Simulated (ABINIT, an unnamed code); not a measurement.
## Ba2SrWO6 (R-3): G0W0 on several meshes in ABINIT

How does the mesh move the gap of Ba2SrWO6 (R-3)?

Method: PBEsol and many-body steps on it, plane waves, in ABINIT 10.8.3.

## Step 1: The starting structure

It takes space group R-3 (No. 148, trigonal). The conventional cell has a = 6.218 Å, b = 6.218 Å, c = 14.905 Å, α = 90.00°, β = 90.00°, γ = 120.00°. Nearest to Ba lie 12 O at 2.75 to 3.50 Å. Sr has 6 O at 2.46 Å nearest. Nearest to W lie 6 O at 1.97 Å. O has 1 W at 1.97 Å and 1 Sr at 2.46 Å and 4 Ba at 2.75 to 3.50 Å nearest. Farther neighbours and most contacts between anions are not listed.

The cell and positions are those that the Materials Project relaxed with its own functionals (PBE, PBE+U or r2SCAN), kept fixed. Spin-orbit coupling is left out unless a step names it.

## Step 2: Empty states on the mesh, 2×2×2 mesh, 468 bands

This step: ABINIT 10.8.3; DFT, PBEsol, plane waves, norm-conserving pseudopotentials.

The sums over transitions need many empty states on a uniform mesh; this step solves for them.

Input file run.abi:

```
acell 3*1.0 Angstrom
rprim 
  3.108866162398 1.794904715713 4.968253647208
  -3.108866162398 1.794904715713 4.968253647208
  0.000000000000 -3.589809431492 4.968253647184
ntypat 4
znucl 56 38 74 8
natom 10
typat 1 1 2 3 4 4 4 4 4 4
xred 
  0.746828000000 0.746828000000 0.746828000000
  0.253172000000 0.253172000000 0.253172000000
  0.000000000000 0.000000000000 0.000000000000
  0.500000000000 0.500000000000 0.500000000000
  0.782256000000 0.285898000000 0.660721000000
  0.714102000000 0.339279000000 0.217744000000
  0.285898000000 0.660721000000 0.782256000000
  0.660721000000 0.782256000000 0.285898000000
  0.339279000000 0.217744000000 0.714102000000
  0.217744000000 0.714102000000 0.339279000000
pp_dirpath "pseudos"
pseudos "Ba.upf, Sr.upf, W.upf, O.upf"
ecut 36
ngkpt 2 2 2
nshiftk 1
shiftk 0 0 0
kptopt 1
chksymbreak 0
iscf -2
irdden 1
istwfk *1
nband 468
nbdbuf 42
tolwfr 1e-09
nstep 60
prtvol 0
indata_prefix "in"
outdata_prefix "out"
tmpdata_prefix "tmp"
```

Run with:

```sh
> OMP_NUM_THREADS=2 mpirun -n 4 abinit run.abi > log
```

Numbers of over 12 decimals in the logs are rounded to 6 here.

The log of the run:

```text
.Version 10.8.3 of ABINIT. v10.8.2 released Aug 2026.

 Symmetries : space group R-3 (#148); Bravais hR (rhombohedral)
[... echo of the input left out ...]
== DATASET  1 ==================================================================
-   mpi_nproc: 4, omp_nthreads: 2 (-1 if OMP is not activated)

--- !DatasetInfo
iteration_state: {dtset: 1, }
dimensions: {natom: 10, nkpt: 4, mband: 468, nsppol: 1, nspinor: 1, nspden: 1, mpw: 11612, }
cutoff_energies: {ecut:  36.0, pawecutdg:  -1.0, }
[...]
3.75161    3.75403    3.75403    3.78606    3.79340    3.79342    3.79945    3.80389
   3.80390    3.81733    3.82107    3.82225    3.82247    3.83704    3.83734    3.86440
   3.86609    3.86755    3.87683    3.88272
 prteigrs : prtvol=0 or 1, do not print more k-points.

== END DATASET(S) ==============================================================
================================================================================

 -outvars: echo values of variables after computation  --------
            nband         468
             nkpt           4
          spgroup         148
 [... the other variables as echoed above ...]

 Calculation completed.
```

The job ended after 4.4 min (4 MPI ranks of AMD EPYC 9R45, shared host; peak memory 0.83 GiB).

Numbers from this step:

| Item | Value |
| --- | --- |
| gap | 2.840 eV |
| k of the valence top | 0.5, 0.5, 0 |
| k of the conduction bottom | 0.5, 0.5, 0 |
| least direct gap | 2.840 eV |
| k points computed | 4 |
| lowest point of the top converged band, above the valence top | 93.1786 eV |

On this mesh the gap is 2.840 eV.

The density comes from a self-consistent run that is not shown.

## Step 3: Screening, 2×2×2 mesh, 197 bands, screening to 141.5 eV

The RPA dielectric matrix is built and inverted for each q.

This step: RPA screening on PBEsol, plane waves, norm-conserving pseudopotentials.

run.abi, as its differences from that of step 2:

```diff
@@ -28,10 +28,11 @@
 chksymbreak 0
-iscf -2
-irdden 1
 istwfk *1
-nband 468
-nbdbuf 42
-tolwfr 1e-09
-nstep 60
-prtvol 0
+occopt 1
+irdwfk 1
+optdriver 3
+nband 197
+ecuteps 5.2
+inclvkb 2
+awtr 1
+symchi 1
 indata_prefix "in"
```

Run with:

```sh
> OMP_NUM_THREADS=1 mpirun -n 8 abinit run.abi > log
```

The log of the run:

```text
.Version 10.8.3 of ABINIT. v10.8.2 released Aug 2026.

 Symmetries : space group R-3 (#148); Bravais hR (rhombohedral)
[... echo of the input left out ...]
== DATASET  1 ==================================================================
-   mpi_nproc: 8, omp_nthreads: 1 (-1 if OMP is not activated)

--- !DatasetInfo
iteration_state: {dtset: 1, }
dimensions: {natom: 10, nkpt: 4, mband: 197, nsppol: 1, nspinor: 1, nspden: 1, mpw: 11612, }
cutoff_energies: {ecut:  36.0, pawecutdg:  -1.0, }
electrons: {nelect:   8.00000000E+01, charge:   0.00000000E+00, occopt:   1.00000000E+00, tsmear:   1.00000000E-02, }

 SCREENING: Calculation of the susceptibility and dielectric matrices

 Based on a program developped by R.W. Godby, V. Olevano, G. Onida, and L. Reining.
 Incorporated in ABINIT by V. Olevano, G.-M. Rignanese, and M. Torrent.
.Using double precision arithmetic ; gwpc =  8

[... cell and pseudopotentials left out ...]
--------------------------------------------------------------------------------

 ==== K-mesh for the wavefunctions ====
 Number of points in the irreducible wedge :     4
[... list of points left out ...]
 Together with  6 symmetry operations and time-reversal symmetry
 yields     8 points in the full Brillouin Zone.

 ==== Q-mesh for the screening function ====
 Number of points in the irreducible wedge :     4
[... list of points left out ...]
 Together with  6 symmetry operations and time-reversal symmetry
 yields     8 points in the full Brillouin Zone.

 setmesh: FFT mesh size selected  =    45x   45x   45
          total number of points  =        91125

 vcoul_init : cutoff-mode = AUXILIARY_FUNCTION
 q-points for optical limit:   1
     1)      0.000010    0.000020    0.000030

- screening: taking advantage of time-reversal symmetry
- Maximum band index for partially occupied states nbvw = 40
- Remaining bands to be divided among processors   nbcw = 157
- Number of bands treated by each node ~19

 Number of electrons calculated from density =   80.0000; Expected =   80.0000
 average of density, n =  0.071268
 r_s =    1.4963
 omega_plasma =   25.7515 [eV]

 calculating chi0 at frequencies [eV] :
  1    0.000000E+00    0.000000E+00
  2    0.000000E+00    2.575153E+01

--------------------------------------------------------------------------------
  q-point number  1        q = ( 0.000000, 0.000000, 0.000000) [r.l.u.]
--------------------------------------------------------------------------------
[... chi0 elements left out ...]
 For q-point:  0.000010 0.000020 0.000030
  dielectric constant =   4.5312
  dielectric constant without local fields =   5.4029

  Average fulfillment of the sum rule on Im[epsilon] for q-point    1 :     62.99  [%]
[... wings left out ...]
  q-point number  2        q = ( 0.500000, 0.000000, 0.000000) [r.l.u.]
--------------------------------------------------------------------------------
[... chi0 elements left out ...]
  Average fulfillment of the sum rule on Im[epsilon] for q-point    2 :     68.92  [%]

 [... 2 further q-points ...]
```

The job ended after 37 s (8 MPI ranks; peak memory 5.4 GiB; 4.9 min of CPU time).

This step gave:

```yaml
eps_infinity_with_local_fields_on_this_mesh_along_the_program_s_q_direction: 4.531
the_same_without_local_fields: 5.403
plasma_frequency: 25.75 eV
plane_waves_in_the_screening_matrix: 621
```

Local fields lower ε∞ by 16 %. On a Γ-centred mesh this coarse the value itself is usually too large, while a short band sum pulls it down.

## Step 4: 2×2×2

The self-energy is evaluated for the states that the input lists, and the levels follow from it, in one-shot runs by the linearised quasiparticle equation.

This step: G0W0 on PBEsol, plane waves, norm-conserving pseudopotentials.

run.abi, as its differences from that of step 3:

```diff
@@ -31,8 +31,17 @@
 irdwfk 1
-optdriver 3
+optdriver 4
 nband 197
+gwcalctyp 0
+ecutsigx 36
+symsigma 1
+nkptgw 2
+kptgw 
+  0.5000000000 0.5000000000 0.0000000000
+  0.0000000000 0.0000000000 0.0000000000
+bdgw 
+  39 42
+  38 43
 ecuteps 5.2
-inclvkb 2
-awtr 1
-symchi 1
+irdscr 1
+ppmodel 1
 indata_prefix "in"
```

The log of the run:

```text
.Version 10.8.3 of ABINIT. v10.8.2 released Aug 2026.

 Symmetries : space group R-3 (#148); Bravais hR (rhombohedral)
[... echo of the input left out ...]
== DATASET  1 ==================================================================
-   mpi_nproc: 8, omp_nthreads: 1 (-1 if OMP is not activated)

--- !DatasetInfo
iteration_state: {dtset: 1, }
dimensions: {natom: 10, nkpt: 4, mband: 197, nsppol: 1, nspinor: 1, nspden: 1, mpw: 11612, }
cutoff_energies: {ecut:  36.0, pawecutdg:  -1.0, }
electrons: {nelect:   8.00000000E+01, charge:   0.00000000E+00, occopt:   1.00000000E+00, tsmear:   1.00000000E-02, }

 SIGMA: Calculation of the GW corrections

 Based on a program developped by R.W. Godby, V. Olevano, G. Onida, and L. Reining.
 Incorporated in ABINIT by V. Olevano, G.-M. Rignanese, and M. Torrent.
.Using double precision arithmetic ; gwpc =  8

[... cell and pseudopotentials left out ...]
--------------------------------------------------------------------------------

 ==== K-mesh for the wavefunctions ====
 Number of points in the irreducible wedge :     4
[... list of points left out ...]
 Together with  6 symmetry operations and time-reversal symmetry
 yields     8 points in the full Brillouin Zone.

 ==== Q-mesh for screening function ====
 Number of points in the irreducible wedge :     4
[... list of points left out ...]
 Together with  6 symmetry operations and time-reversal symmetry
 yields     8 points in the full Brillouin Zone.

 vcoul_init : cutoff-mode = AUXILIARY_FUNCTION
 q-points for optical limit:   1
     1)      0.000010    0.000020    0.000030
 setmesh: FFT mesh size selected  =    64x   64x   64
          total number of points  =       262144

 Number of electrons calculated from density =   80.0000; Expected =   80.0000
 average of density, n =  0.071268
 r_s =    1.4963
 omega_plasma =   25.7515 [eV]

 === KS Band Gaps ===
  >>>> For spin  1
   Minimum direct gap =   2.8401 [eV], located at k-point      :   0.5000  0.5000  0.0000
   Fundamental gap    =   2.8401 [eV], Top of valence bands at :   0.5000  0.5000  0.0000
                                       Bottom of conduction at :   0.5000  0.5000  0.0000
 SIGMA fundamental parameters:
 PLASMON POLE MODEL  1
 number of plane-waves for SigmaX                11581
 number of plane-waves for SigmaC and W            621
 number of plane-waves for wavefunctions         11581
 number of bands                                   197
 number of independent spin polarizations            1
 number of spinorial components                      1
 number of k-points in IBZ                           4
 number of q-points in IBZ                           4
 number of symmetry operations                       6
 number of k-points in BZ                            8
 number of q-points in BZ                            8
 number of frequencies for dSigma/dE                 9
 frequency step for dSigma/dE [eV]                0.25
 number of omega for Sigma on real axis              0
 max omega for Sigma on real axis  [eV]           0.00
 zcut for avoiding poles [eV]                     0.10

 EPSILON^-1 parameters (SCR file):
 dimension of the eps^-1 matrix on file            621
 dimension of the eps^-1 matrix used               621
 number of plane-waves for wavefunctions         11581
 number of bands                                   197
 number of q-points in IBZ                           4
 number of frequencies                               2
 number of real frequencies                          1
 number of imag frequencies                          1

 matrix elements of self-energy operator (all in [eV])

 Perturbative Calculation

--- !SelfEnergy_ee
iteration_state: {dtset: 1, }
kpoint     : [   0.500,    0.500,    0.000, ]
spin       : 1
KS_gap     :    2.840
QP_gap     :    4.500
Delta_QP_KS:    1.660
data: !SigmaeeData |
     Band     E0 <VxcDFT>   SigX SigC(E0)      Z dSigC/dE  Sig(E)    E-E0       E
       39   4.911 -19.480 -24.188   4.665   0.778  -0.286 -19.513  -0.033   4.878
       40   5.291 -19.062 -23.685   4.670   0.770  -0.299 -19.026   0.036   5.327
       41   8.131 -15.245  -9.765  -3.414   0.821  -0.218 -13.549   1.696   9.827
       42   9.023 -17.856 -12.278  -3.158   0.802  -0.247 -15.915   1.941  10.964

--- !SelfEnergy_ee
iteration_state: {dtset: 1, }
kpoint     : [   0.000,    0.000,    0.000, ]
spin       : 1
KS_gap     :    3.329
QP_gap     :    5.037
Delta_QP_KS:    1.709
data: !SigmaeeData |
     Band     E0 <VxcDFT>   SigX SigC(E0)      Z dSigC/dE  Sig(E)    E-E0       E
       38   5.089 -18.559 -23.170   4.607   0.771  -0.298 -18.562  -0.003   5.086
       39   5.089 -18.559 -23.170   4.607   0.771  -0.298 -18.562  -0.003   5.086
       40   5.121 -18.869 -23.578   4.731   0.769  -0.301 -18.852   0.017   5.138
       41   8.449 -16.074 -10.878  -3.074   0.813  -0.229 -14.348   1.726  10.175
       42   8.495 -16.216 -10.905  -3.142   0.814  -0.229 -14.451   1.765  10.260
       43   8.495 -16.216 -10.905  -3.142   0.814  -0.229 -14.451   1.765  10.260

== END DATASET(S) ==============================================================
================================================================================

 -outvars: echo values of variables after computation  --------
           etotal      0.0000000000E+00
            nband         197
             nkpt           4
          spgroup         148
 [... the other variables as echoed above ...]

 Calculation completed.
```

It took 18 s on 8 MPI ranks; peak memory 3 GiB; 2.4 min of CPU time.

Numbers from this step:

* G0W0 gap on the points computed: 4.5 eV
* starting gap on the mesh: 2.840 eV
* k of the valence top: 0.5, 0.5, 0
* k of the conduction bottom: 0.5, 0.5, 0
* Z at the valence top: 0.77
* Z at the conduction bottom: 0.821
* least direct G0W0 gap on the computed points: 4.5 eV

The gap on the mesh goes from 2.84 eV to 4.50 eV, a correction of +1.66 eV.

## Step 5: Empty states on the mesh, 4×4×4 mesh, 215 bands

This step: DFT, PBEsol, plane waves, norm-conserving pseudopotentials.

run.abi, as its differences from that of step 4:

```diff
@@ -23,3 +23,3 @@
 ecut 36
-ngkpt 2 2 2
+ngkpt 4 4 4
 nshiftk 1
@@ -28,20 +28,10 @@
 chksymbreak 0
+iscf -2
+irdden 1
 istwfk *1
-occopt 1
-irdwfk 1
-optdriver 4
-nband 197
-gwcalctyp 0
-ecutsigx 36
-symsigma 1
-nkptgw 2
-kptgw 
-  0.5000000000 0.5000000000 0.0000000000
-  0.0000000000 0.0000000000 0.0000000000
-bdgw 
-  39 42
-  38 43
-ecuteps 5.2
-irdscr 1
-ppmodel 1
+nband 215
+nbdbuf 18
+tolwfr 1e-09
+nstep 60
+prtvol 0
 indata_prefix "in"
```

The log of the run:

```text
.Version 10.8.3 of ABINIT. v10.8.2 released Aug 2026.

 Symmetries : space group R-3 (#148); Bravais hR (rhombohedral)
[... echo of the input left out ...]
== DATASET  1 ==================================================================
-   mpi_nproc: 8, omp_nthreads: 1 (-1 if OMP is not activated)

--- !DatasetInfo
iteration_state: {dtset: 1, }
dimensions: {natom: 10, nkpt: 14, mband: 215, nsppol: 1, nspinor: 1, nspden: 1, mpw: 11612, }
cutoff_energies: {ecut:  36.0, pawecutdg:  -1.0, }
[...]
1.99350    2.00054    2.00500    2.01169    2.01169    2.02672    2.03690    2.03690
   2.06359    2.06359    2.10338    2.10590    2.10592    2.10832    2.10835    2.11450
   2.13295    2.13339    2.13488    2.13512    2.14169    2.14193    2.15007
 prteigrs : prtvol=0 or 1, do not print more k-points.

== END DATASET(S) ==============================================================
================================================================================

 -outvars: echo values of variables after computation  --------
            nband         215
             nkpt          14
          spgroup         148
 [... the other variables as echoed above ...]

 Calculation completed.
```

Run time: 3.1 min. Hardware: 8 MPI ranks; peak memory 1.3 GiB; 24 min of CPU time.

This step gave:

| Item | Value |
| --- | --- |
| gap | 2.840 eV |
| k of the valence top | 0.5, 0.5, 0 |
| k of the conduction bottom | 0.5, 0.5, 0 |
| least direct gap | 2.840 eV |
| k points computed | 14 |
| lowest point of the top converged band, above the valence top | 48.68 eV |

On this mesh the gap is 2.840 eV.

## Step 6: Screening, 4×4×4 mesh, 197 bands, screening to 141.5 eV

This step: RPA screening on PBEsol, plane waves, norm-conserving pseudopotentials.

run.abi, as its differences from that of step 5:

```diff
@@ -28,10 +28,11 @@
 chksymbreak 0
-iscf -2
-irdden 1
 istwfk *1
-nband 215
-nbdbuf 18
-tolwfr 1e-09
-nstep 60
-prtvol 0
+occopt 1
+irdwfk 1
+optdriver 3
+nband 197
+ecuteps 5.2
+inclvkb 2
+awtr 1
+symchi 1
 indata_prefix "in"
```

The log of the run:

```text
.Version 10.8.3 of ABINIT. v10.8.2 released Aug 2026.

 Symmetries : space group R-3 (#148); Bravais hR (rhombohedral)
[... echo of the input left out ...]
== DATASET  1 ==================================================================
-   mpi_nproc: 8, omp_nthreads: 1 (-1 if OMP is not activated)

--- !DatasetInfo
iteration_state: {dtset: 1, }
dimensions: {natom: 10, nkpt: 14, mband: 197, nsppol: 1, nspinor: 1, nspden: 1, mpw: 11612, }
cutoff_energies: {ecut:  36.0, pawecutdg:  -1.0, }
electrons: {nelect:   8.00000000E+01, charge:   0.00000000E+00, occopt:   1.00000000E+00, tsmear:   1.00000000E-02, }

 SCREENING: Calculation of the susceptibility and dielectric matrices

 Based on a program developped by R.W. Godby, V. Olevano, G. Onida, and L. Reining.
 Incorporated in ABINIT by V. Olevano, G.-M. Rignanese, and M. Torrent.
.Using double precision arithmetic ; gwpc =  8

[... cell and pseudopotentials left out ...]
--------------------------------------------------------------------------------

 ==== K-mesh for the wavefunctions ====
 Number of points in the irreducible wedge :    14
[... list of points left out ...]
 Together with  6 symmetry operations and time-reversal symmetry
 yields    64 points in the full Brillouin Zone.

 ==== Q-mesh for the screening function ====
 Number of points in the irreducible wedge :    14
[... list of points left out ...]
 Together with  6 symmetry operations and time-reversal symmetry
 yields    64 points in the full Brillouin Zone.

 setmesh: FFT mesh size selected  =    45x   45x   45
          total number of points  =        91125

 vcoul_init : cutoff-mode = AUXILIARY_FUNCTION
 q-points for optical limit:   1
     1)      0.000010    0.000020    0.000030

- screening: taking advantage of time-reversal symmetry
- Maximum band index for partially occupied states nbvw = 40
- Remaining bands to be divided among processors   nbcw = 157
- Number of bands treated by each node ~19

 Number of electrons calculated from density =   80.0000; Expected =   80.0000
 average of density, n =  0.071268
 r_s =    1.4963
 omega_plasma =   25.7515 [eV]

 calculating chi0 at frequencies [eV] :
  1    0.000000E+00    0.000000E+00
  2    0.000000E+00    2.575153E+01

--------------------------------------------------------------------------------
  q-point number  1        q = ( 0.000000, 0.000000, 0.000000) [r.l.u.]
--------------------------------------------------------------------------------
[... chi0 elements left out ...]
 For q-point:  0.000010 0.000020 0.000030
  dielectric constant =   4.2283
  dielectric constant without local fields =   5.0604

  Average fulfillment of the sum rule on Im[epsilon] for q-point    1 :     63.13  [%]
[... wings left out ...]
  q-point number  2        q = ( 0.250000, 0.000000, 0.000000) [r.l.u.]
--------------------------------------------------------------------------------
[... chi0 elements left out ...]
  Average fulfillment of the sum rule on Im[epsilon] for q-point    2 :     73.89  [%]

 [... 12 further q-points ...]
```

It took 7.1 min on 8 MPI ranks; peak memory 13 GiB.

Numbers from this step:

```
ε∞ with local fields, on this mesh, along the program's q direction : 4.228
the same without local fields                                       : 5.060
plasma frequency                                                    : 25.75 eV
plane waves in the screening matrix                                 : 621
```

(Continued in part 2 of 2.)

[Paths, hosts, dates, memory and timing lines, banners, echoed tables and standing remarks are left out of the program output.]

[Logs are printed without paths, hosts, clocks, repeated set-up lines and the standing remarks that a program may print on its own settings, such as how far it seeks lower states.]

[Runs of the session that timed out or met a known fault of the program may be left out.]

[Hosts, paths, dates, database ids (printed as entryN), source tags and the programs' standing remarks are cut or masked in the printed files.]

[G0W0 gaps are taken among the corrected bands and points alone; a level outside them can change the order at an edge.]

[Where the unnamed code stands beside ABINIT at settings called matched, ABINIT's density can come from a denser mesh and the files from another edition; pairs whose starting gaps differed by over 0.03 eV were left out, so agreement reads better than it is.]
